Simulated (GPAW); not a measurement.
# Te K-edge XANES of Te on a Se site in TiSe, part 2 of 3

What would an atomic-resolution core-loss or X-ray measurement see at and around this defect? System: Te on a Se site in TiSe.

GPAW 26.7.0; X-ray absorption from dipole matrix elements to empty bands, plane-wave PAW PBE.

So far. Step 3 (Ground state of the crystal): The mesh shows no gap, so the system is treated as a metal and the core electron is put at the Fermi level (neutral cell).

## 5. Spectrum with XCH, Te atom 1

The holes are 7.1 Å apart. In GPAW the data set carries the hole's charge, so charge=0 means a charged cell and charge=-1 a neutral one. The excited electron is kept in the cell, where it fills the lowest empty states and screens the hole. After the field has converged, empty bands are computed with the density fixed and the dipole matrix elements are summed.

The absorber has 1 Ti at 2.78 Å, 1 Ti at 2.79 Å and 4 Ti at 2.83 Å (distorted trigonal prismatic; the defect atom itself).

Input file xas.py:

```python
import numpy as np
from ase import Atoms
from ase.parallel import parprint, paropen
from gpaw import GPAW, PW, FermiDirac, Mixer, MixerDif, setup_paths
from gpaw.test import gen
setup_paths.insert(0, '.')
gen('Te', name='fch1s', xcname='PBE', corehole=(1, 0, 1), write_xml=True)
from gpaw.mpi import world
world.barrier()

atoms = Atoms('TeSe7Ti8',
    cell=[[7.118, 0, 0],
     [3.559, -6.16436882, 0],
     [-3.559, 0, -6.22]],
    scaled_positions=[[0.9595895, 0.8322799, 0.2518846],
     [0.9570063, 0.3339971, 0.2476834],
     [0.4609391, 0.8295963, 0.2518759],
     [0.4557629, 0.333924, 0.2474868],
     [0.0400015, 0.6678537, 0.7483792],
     [0.0238863, 0.1656916, 0.7137533],
     [0.5393261, 0.6678644, 0.7468122],
     [0.5620761, 0.1654113, 0.7898192],
     [0.7076538, 0.0138933, 0.5071391],
     [0.7431841, 0.5146027, 0.4998884],
     [0.2848337, 0.0146411, 0.5068411],
     [0.2733774, 0.4606508, 0.5091275],
     [0.0317334, 0.0079416, 0.9928711],
     [0.0104339, 0.466477, 0.9896248],
     [0.4533121, 0.0068335, 0.992551],
     [0.489121, 0.5216169, 0.9983888]],
    pbc=True)
atoms.calc = calc = GPAW(legacy_gpaw=True, mode=PW(400, force_complex_dtype=True), xc='PBE', setups={0: 'fch1s'},
    kpts={'size': (3, 3, 3), 'gamma': True}, occupations=FermiDirac(0.1),
    charge=-1, mixer=Mixer(0.1, 5, 50), maxiter=150,
    convergence={'density': 0.0001, 'eigenstates': 1e-6}, txt='scf.txt')
energy = atoms.get_potential_energy() + calc.get_reference_energy()
ef = calc.get_fermi_level()
out = dict(energy=energy, fermi=ef, forces=atoms.get_forces().tolist())
parprint(f'all-electron energy {energy:.4f} eV, Fermi level {ef:.4f} eV')
ev = np.array([[calc.get_eigenvalues(k, s) for k in range(len(calc.get_ibz_k_points()))] for s in range(calc.get_number_of_spins())])
out['homo'], out['lumo'], out['counts'] = ev[ev < ef].max(), ev[ev > ef].min(), sorted(set((ev < ef).sum((0, 2)).tolist()))
out['filled'] = (ev[:, 0] < ef).sum(1).tolist()

from ase.units import Ha
from gpaw.xas import dipole_matrix_elements
nb = int(calc.get_number_of_electrons() / 2) + 169
top, nb = nb, nb + 8 + nb // 12
nscf = calc.fixed_density(kpts={'size': (3, 3, 3), 'gamma': True}, nbands=nb,
    convergence={'bands': top, 'eigenstates': 5e-3}, maxiter=60, txt='nscf.txt')
cell = atoms.cell.array
ops = [cell.T @ U.T @ np.linalg.inv(cell.T) for U in nscf.wfs.kd.symmetry.op_scc]
E = np.arange(-6, 28, 0.1)
fwhm = np.interp(E, [4, 25], [9.89, 9.89])
Y, X, zero, highest = 0, 0, 1e9, 1e9
for spin in range(nscf.get_number_of_spins()):
    wfs = nscf.wfs
    mine = wfs.bd.get_slice()  # this rank's bands
    A = dipole_matrix_elements(wfs.setups[0])
    eps = np.zeros((wfs.kd.nibzkpts, nb))
    d = np.zeros((3, A.shape[1], wfs.kd.nibzkpts, nb), complex)
    for kpt in wfs.kpt_u:
        if kpt.s == spin and 0 in kpt.P_ani:
            eps[kpt.k, mine] = kpt.eps_n * Ha
            d[:, :, kpt.k, mine] = (kpt.weight * wfs.nspins / 2) ** 0.5 * np.inner(A, kpt.P_ani[0])
    world.sum(eps)
    world.sum(d)
    T = np.einsum('amkn,bmkn->abkn', d, d.conj()).real
    T = sum(np.einsum('ai,ijkn,bj->abkn', R, T, R) for R in ops) / len(ops)
    empty = eps > ef
    zero, highest = min(zero, eps[empty].min()), min(highest, eps[:, top - 1].min())
    lines = [(eps, T, empty)] if spin == 0 else lines + [(eps, T, empty)]
for eps, T, empty in lines:
    f = np.einsum('aakn->akn', T).reshape(3, -1)
    x = eps.ravel() - zero
    w = np.interp(x, E, fwhm) / 2.35482
    g = np.exp(-0.5 * ((E[:, None] - x) / w) ** 2) / (w * (2 * np.pi) ** 0.5)
    Y = Y + (f * empty.ravel()) @ g.T
    X = X + (f * ~empty.ravel()) @ g.T
out.update(E=E.round(2).tolist(), xas=Y.tolist(), xes=X.tolist(), zero=zero, valid=highest - zero, nk=len(eps), nb=nb)
for i in range(0, len(E), 10):
    parprint(f'{E[i]:7.2f}', *(f'{v:10.3e}' for v in Y[:, i]))
import json
with paropen('out.json', 'w') as f:
    json.dump(out, f)
```

Launch:

```bash
$ OMP_NUM_THREADS=1 mpirun -n 4 gpaw python xas.py
```

Numbers of over 12 decimals in the logs are rounded to 6 here.

Log:

```text
Input parameters:
  charge: -1
  convergence: {density: 0.0001,
                eigenstates: 1e-06}
  kpts: {gamma: True,
         size: (3, 3, 3)}
  maxiter: 150
  mixer: {backend: pulay,
          beta: 0.1,
          method: separate,
          nmaxold: 5,
          weight: 50}
  mode: {ecut: 400.0,
         force_complex_dtype: True,
         name: pw}
  occupations: {fixmagmom: False,
                name: fermi-dirac,
                width: 0.1}
  setups: {0: fch1s}
  xc: PBE

Initialize ...

[... PAW data sets ...]

Reference energy: -801385.510212  # eV

Spin-paired calculation

[... convergence settings ...]
Symmetries present (total): 1
  [... symmetry matrices ...]

27 k-points: 3 x 3 x 3 Monkhorst-Pack grid
14 k-points in the irreducible part of the Brillouin zone
       k-points in crystal coordinates                weights
   0:     0.00000000    0.00000000    0.00000000          1/27
   1:     0.00000000    0.00000000    0.33333333          2/27
   2:     0.00000000    0.33333333   -0.33333333          2/27
   3:     0.00000000    0.33333333    0.00000000          2/27
   4:     0.00000000    0.33333333    0.33333333          2/27
   5:     0.33333333   -0.33333333   -0.33333333          2/27
   6:     0.33333333   -0.33333333    0.00000000          2/27
   7:     0.33333333   -0.33333333    0.33333333          2/27
   8:     0.33333333    0.00000000   -0.33333333          2/27
   9:     0.33333333    0.00000000    0.00000000          2/27
          ...
  13:     0.33333333    0.33333333    0.33333333          2/27

Wave functions: Plane wave expansion
  Cutoff energy: 400.000 eV
  Number of coefficients (min, max): 4948, 4999
  Pulay-stress correction: 0.000000 eV/Ang^3 (de/decut=0.000000)
  Using FFTW library
  Wavefunction extrapolation:
    Improved wavefunction reuse through dual PAW basis

Occupation numbers: Fermi-Dirac:
  width: 0.1000  # eV

Eigensolver
   Davidson(niter=2)

Densities:
  Coarse grid: 35*35*35 grid
  Fine grid: 70*70*70 grid
  Total Charge: 0.000000

Density mixing:
  Method: separate
  Backend: pulay
  Linear mixing parameter: 0.1
  old densities: 5
  Width of damping distribution: 1.1
  Damping of long wavelength oscillations: 50

[... Hamiltonian set-up ...]
Number of atoms: 16
Number of atomic orbitals: 136
Number of bands in calculation: 91
Number of valence electrons: 145
Bands to converge: occupied

... initialized

Initializing position-dependent things.

Density initialized from atomic densities
Creating initial wave functions:
  91 bands from LCAO basis set

                          Se       Se
                   Ti      Ti
                             Se      Te
              Se     Ti       Ti
                      Se
           Ti     Ti     Se
                Se
            Ti       Ti

Atomic positions and initial magnetic moments

Positions:
   0 Te     8.895985   -5.130480   -1.566722    ( 0.0000,  0.0000,  0.0000)
   1 Se     7.119161   -2.058881   -1.540591    ( 0.0000,  0.0000,  0.0000)
   2 Se     5.337071   -5.113938   -1.566668    ( 0.0000,  0.0000,  0.0000)
   3 Se     3.551750   -2.058431   -1.539368    ( 0.0000,  0.0000,  0.0000)
   4 Se    -0.001860   -4.116897   -4.654919    ( 0.0000,  0.0000,  0.0000)
   5 Se    -1.780529   -1.021384   -4.439546    ( 0.0000,  0.0000,  0.0000)
   6 Se     3.557948   -4.116962   -4.645172    ( 0.0000,  0.0000,  0.0000)
[...]
13 Ti    -1.787615   -2.875536   -6.155466    ( 0.0000,  0.0000,  0.0000)
  14 Ti    -0.281493   -0.042124   -6.173667    ( 0.0000,  0.0000,  0.0000)
  15 Ti     1.784732   -3.215439   -6.209978    ( 0.0000,  0.0000,  0.0000)

Unit cell:
           periodic     x           y           z      points  spacing
  1. axis:    yes    7.118000    0.000000    0.000000    35     0.1578
  2. axis:    yes    3.559000   -6.164369    0.000000    35     0.1761
  3. axis:    yes   -3.559000    0.000000   -6.220000    35     0.1777

  Lengths:   7.118000   7.118000   7.166232
  Angles:  104.377966 119.777607  60.000000

Effective grid spacing dv^(1/3) = 0.1853

iter:   1  -105.596341
iter:   2  -105.177164   -0.52  -1.34
iter:   3  -104.799554   -1.56  -1.42
iter:   4  -104.428585   -1.62  -1.48
iter:   5  -104.431526   -1.48  -1.61
iter:   6  -104.426037c  -2.37  -1.84
iter:   7  -104.440046c  -1.52  -1.90
iter:   8  -104.412438c  -2.72  -2.07
iter:   9  -104.392108c  -2.93  -2.32
iter:  10  -104.389313c  -2.78  -2.45
iter:  11  -104.388509c  -3.58  -2.58
iter:  12  -104.388221c  -3.78  -2.78
[...]
iter:  16  -104.386948c  -5.31  -3.49
iter:  17  -104.386942c  -5.39  -3.58
iter:  18  -104.386879c  -5.63  -3.82
iter:  19  -104.386869c  -6.10c -3.90
iter:  20  -104.386871c  -6.46c -4.00c

Converged after 20 iterations.

Dipole moment: (-11.998588, 7.195923, -5.176212) |e|*Ang

Energy contributions relative to reference atoms: (reference = -801385.510212)

Kinetic:       +198.428410
Potential:     -173.541751
External:        +0.000000
XC:            -128.309184
Entropy (-ST):   -0.462873
Local:           -0.732910
SIC:             +0.000000
--------------------------
Free energy:   -104.618308
Extrapolated:  -104.386871

Showing only first 2 kpts
 Kpt  Band  Eigenvalues  Occupancy
  0    70     10.31744    1.96809
  0    71     10.37575    1.94354
  0    72     10.40344    1.92619
  0    73     10.46650    1.86569

  1    70     10.33319    1.96275
  1    71     10.61273    1.52588
  1    72     10.69183    1.18674
[...]
Fermi level: 10.72962

No gap
No difference between direct/indirect transitions

Forces in eV/Ang:
  0 Te   -0.00647    0.06590   -0.02374
  1 Se   -0.02468    0.02700    0.01093
  2 Se   -0.00202    0.02983   -0.02395
  3 Se    0.02944    0.02775    0.01207
  4 Se   -0.00256   -0.01757    0.00777
  5 Se   -0.00332    0.05147   -0.07599
  6 Se    0.00034   -0.01664    0.00139
[...]
13 Ti    0.00264    0.28033    0.21220
 14 Ti   -0.28521   -0.15423    0.17797
 15 Ti    0.00327   -0.06543   -0.09543
Scalar-relativistic atomic PBE calculation for Te (Tellurium, Z=52)
Core hole in 1s state (1s occupation: 1.0)
750 radial gridpoints.
|------------------------------------------------|
|------------------------------------------------|
[... the atom generator's iteration count ...]

Energy contributions:
-------------------------
Kinetic:    +5837.300854
XC:          -157.825395
Potential: -11297.295547
-------------------------
Total:      -5617.820089

state      eigenvalue         ekin         rmax
-----------------------------------------------
1s^1.0 : -1186.592786  1496.476856        0.018
2s^2.0 :  -185.199412   318.833754        0.100
2p^6.0 :  -168.155525   303.034527        0.080
3s^2.0 :   -37.696878    93.121434        0.288
3p^6.0 :   -31.889897    86.890351        0.280
3d^10.0:   -22.675085    79.763418        0.232
4s^2.0 :    -6.895748    26.345077        0.685
4p^6.0 :    -5.034984    22.890747        0.716
4d^10.0:    -2.209861    16.808328        0.777
5s^2.0 :    -0.953543     4.579225        1.703
5p^4.0 :    -0.564984     3.113453        1.982
-----------------------------------------------
(units: Bohr and Hartree)

Generating PAW setup
Kinetic energy of the core from tauc = 5976.270196
Cutoffs:
rc(s)=2.230
rc(p)=2.260
rc(d)=2.340
rc(vbar)=2.160
rc(comp)=2.160
rc(nct)=2.340

Kinetic energy of the core states: 5815.688593
Charge: 1.0
Core electrons: 45.0
Valence electrons: 6.0
Pseudo-core charge: 1.294972
Shape function alpha=2.143
Pseudo-electron charge 8.213287
state    eigenvalue         norm
--------------------------------
5s(2) :    -0.953543     1.327979
*s    :     0.046457
5p(4) :    -0.564984     1.065589
*p    :     0.435016
*d    :     0.000000
--------------------------------

Diagonalizing with gridspacing h=0.050

state   all-electron     PAW
-------------------------------
5s:      -0.953543    -0.958612
5p:      -0.564984    -0.567648
*d:                   -0.148396
*f:                   -0.023744
-------------------------------
all-electron energy -801489.8971 eV, Fermi level 10.7296 eV
[...]
25.00  1.211e-08  1.181e-08  1.219e-08
  26.00  1.204e-08  1.178e-08  1.238e-08
  27.00  1.190e-08  1.169e-08  1.247e-08
```

Wall time 4.6 min (4 MPI ranks of Intel Xeon Platinum 8259CL at 2.50GHz (Skylake/Cascade Lake), shared host); peak memory 0.53 GiB; 19 min of CPU time.

The Te K spectrum, Te atom 1, excited-electron core hole (neutral cell) (energy from the lowest empty level; intensity scaled to a mean of 1 over the first 20 eV):

| E (eV) | isotropic | ε ∥ x | ε ∥ y | ε ∥ z |
| --- | --- | --- | --- | --- |
| -2.0 | 0.31 | 0.31 | 0.30 | 0.33 |
| -1.0 | 0.41 | 0.41 | 0.40 | 0.42 |
| 0.0 | 0.51 | 0.52 | 0.50 | 0.53 |
| 1.0 | 0.62 | 0.63 | 0.60 | 0.63 |
| 2.0 | 0.73 | 0.74 | 0.70 | 0.74 |
| 3.0 | 0.83 | 0.85 | 0.80 | 0.83 |
| 4.0 | 0.92 | 0.94 | 0.89 | 0.93 |
| 5.0 | 1.00 | 1.02 | 0.97 | 1.01 |
| 6.0 | 1.07 | 1.09 | 1.04 | 1.08 |
| 7.0 | 1.12 | 1.14 | 1.10 | 1.13 |
| 8.0 | 1.16 | 1.17 | 1.15 | 1.17 |
| 9.0 | 1.18 | 1.19 | 1.18 | 1.19 |
| 10.0 | 1.19 | 1.18 | 1.18 | 1.20 |
| 11.0 | 1.17 | 1.16 | 1.18 | 1.19 |
| 12.0 | 1.15 | 1.13 | 1.15 | 1.16 |
| 13.0 | 1.11 | 1.09 | 1.12 | 1.12 |
| 14.0 | 1.07 | 1.05 | 1.08 | 1.08 |
| 15.0 | 1.03 | 1.01 | 1.04 | 1.03 |
| 16.0 | 0.99 | 0.98 | 1.00 | 0.99 |
| 17.0 | 0.97 | 0.97 | 0.98 | 0.96 |
| 18.0 | 0.95 | 0.96 | 0.96 | 0.93 |
| 19.0 | 0.95 | 0.96 | 0.96 | 0.92 |
| 20.0 | 0.95 | 0.97 | 0.96 | 0.92 |
| 21.0 | 0.96 | 0.98 | 0.96 | 0.93 |
| 22.0 | 0.97 | 0.99 | 0.97 | 0.94 |
| 23.0 | 0.98 | 1.00 | 0.97 | 0.97 |
| 24.0 | 0.99 | 1.00 | 0.98 | 0.99 |
| 25.0 | 0.99 | 1.00 | 0.98 | 1.01 |
| 26.0 | 1.00 | 1.00 | 0.97 | 1.02 |
| 27.0 | 0.99 | 0.98 | 0.97 | 1.03 |

Main maxima below 22 eV (height): 9.6 eV (1.19). A K edge sees empty p states on the absorber.

The energy difference (zero at 31914 eV) isn't read as a photon energy: for so heavy an absorber the terms left out (the hole's spin, the functional's error) amount to tens of eV or more.

## 6. Reference energy of the cell

The absorbing element, whose data set is made anew, changes for the next run, so it gets a reference energy of its own.

Input file scf.py:

```python
import numpy as np
from ase import Atoms
from ase.parallel import parprint, paropen
from gpaw import GPAW, PW, FermiDirac, Mixer, MixerDif, setup_paths
from gpaw.test import gen
setup_paths.insert(0, '.')
gen('Ti', name='nch1s', xcname='PBE', corehole=(1, 0, 0), write_xml=True)
from gpaw.mpi import world
world.barrier()

atoms = Atoms('TeSe7Ti8',
    cell=[[7.118, 0, 0],
     [3.559, -6.16436882, 0],
     [-3.559, 0, -6.22]],
    scaled_positions=[[0.9595895, 0.8322799, 0.2518846],
     [0.9570063, 0.3339971, 0.2476834],
     [0.4609391, 0.8295963, 0.2518759],
     [0.4557629, 0.333924, 0.2474868],
     [0.0400015, 0.6678537, 0.7483792],
     [0.0238863, 0.1656916, 0.7137533],
     [0.5393261, 0.6678644, 0.7468122],
     [0.5620761, 0.1654113, 0.7898192],
     [0.7076538, 0.0138933, 0.5071391],
     [0.7431841, 0.5146027, 0.4998884],
     [0.2848337, 0.0146411, 0.5068411],
     [0.2733774, 0.4606508, 0.5091275],
     [0.0317334, 0.0079416, 0.9928711],
     [0.0104339, 0.466477, 0.9896248],
     [0.4533121, 0.0068335, 0.992551],
     [0.489121, 0.5216169, 0.9983888]],
    pbc=True)
atoms.calc = calc = GPAW(legacy_gpaw=True, mode=PW(400, force_complex_dtype=True), xc='PBE', setups={12: 'nch1s'},
    kpts={'size': (3, 3, 3), 'gamma': True}, occupations=FermiDirac(0.1),
    charge=0, mixer=Mixer(0.1, 5, 50), maxiter=150,
    convergence={'density': 0.0001, 'eigenstates': 1e-6}, txt='scf.txt')
energy = atoms.get_potential_energy() + calc.get_reference_energy()
ef = calc.get_fermi_level()
out = dict(energy=energy, fermi=ef, forces=atoms.get_forces().tolist())
parprint(f'all-electron energy {energy:.4f} eV, Fermi level {ef:.4f} eV')
ev = np.array([[calc.get_eigenvalues(k, s) for k in range(len(calc.get_ibz_k_points()))] for s in range(calc.get_number_of_spins())])
out['homo'], out['lumo'], out['counts'] = ev[ev < ef].max(), ev[ev > ef].min(), sorted(set((ev < ef).sum((0, 2)).tolist()))
out['filled'] = (ev[:, 0] < ef).sum(1).tolist()
import json
with paropen('out.json', 'w') as f:
    json.dump(out, f)
```

Launch:

```bash
$ OMP_NUM_THREADS=1 mpirun -n 4 gpaw python scf.py
```

Log:

```text
Input parameters:
  convergence: {density: 0.0001,
                eigenstates: 1e-06}
  kpts: {gamma: True,
         size: (3, 3, 3)}
  maxiter: 150
  mixer: {backend: pulay,
          beta: 0.1,
          method: separate,
          nmaxold: 5,
          weight: 50}
  mode: {ecut: 400.0,
         force_complex_dtype: True,
         name: pw}
  occupations: {fixmagmom: False,
                name: fermi-dirac,
[...]
4s(2) :    -0.164137     0.992018
3p(6) :    -1.428160     0.433832
4p(0) :    -0.053893     0.982293
3d(2) :    -0.156485     0.588344
*d    :     0.843515
--------------------------------

Diagonalizing with gridspacing h=0.050

state   all-electron     PAW
-------------------------------
3s:      -2.301366    -2.301666
3p:      -1.428160    -1.428851
3d:      -0.156485    -0.156983
*f:                    0.063889
-------------------------------
all-electron energy -833403.4480 eV, Fermi level 10.5411 eV
[key lines of the parts left out:]
Converged after 19 iterations.
Dipole moment: (-13.217001, 7.546953, -5.411649) |e|*Ang
Free energy:    -96.152946
Fermi level: 10.54114
```

The job ended after 2.1 min (4 MPI ranks; peak memory 0.36 GiB).

Reference energy: -833403.448 eV with the cores included.

(Continued in part 3 of 3.)

[Banner, clock and machine lines of the logs are left out without a mark of their own.]

[Logs are printed without paths, hosts, clocks, repeated set-up lines and the standing remarks that a program may print on its own settings, such as how far it seeks lower states.]

[Hosts, paths, dates, database ids (printed as entryN), source tags and the programs' standing remarks are cut or masked in the printed files.]

[Lists of maxima count a maximum above −3 eV only where it reaches 4 % of the highest in the window and stands out from its surroundings by 2 % of it (1.5 % where it reaches 55 %); shoulders and weaker maxima are passed over, and of the rest the first, up to two pre-edge ones and the few strongest are named.]
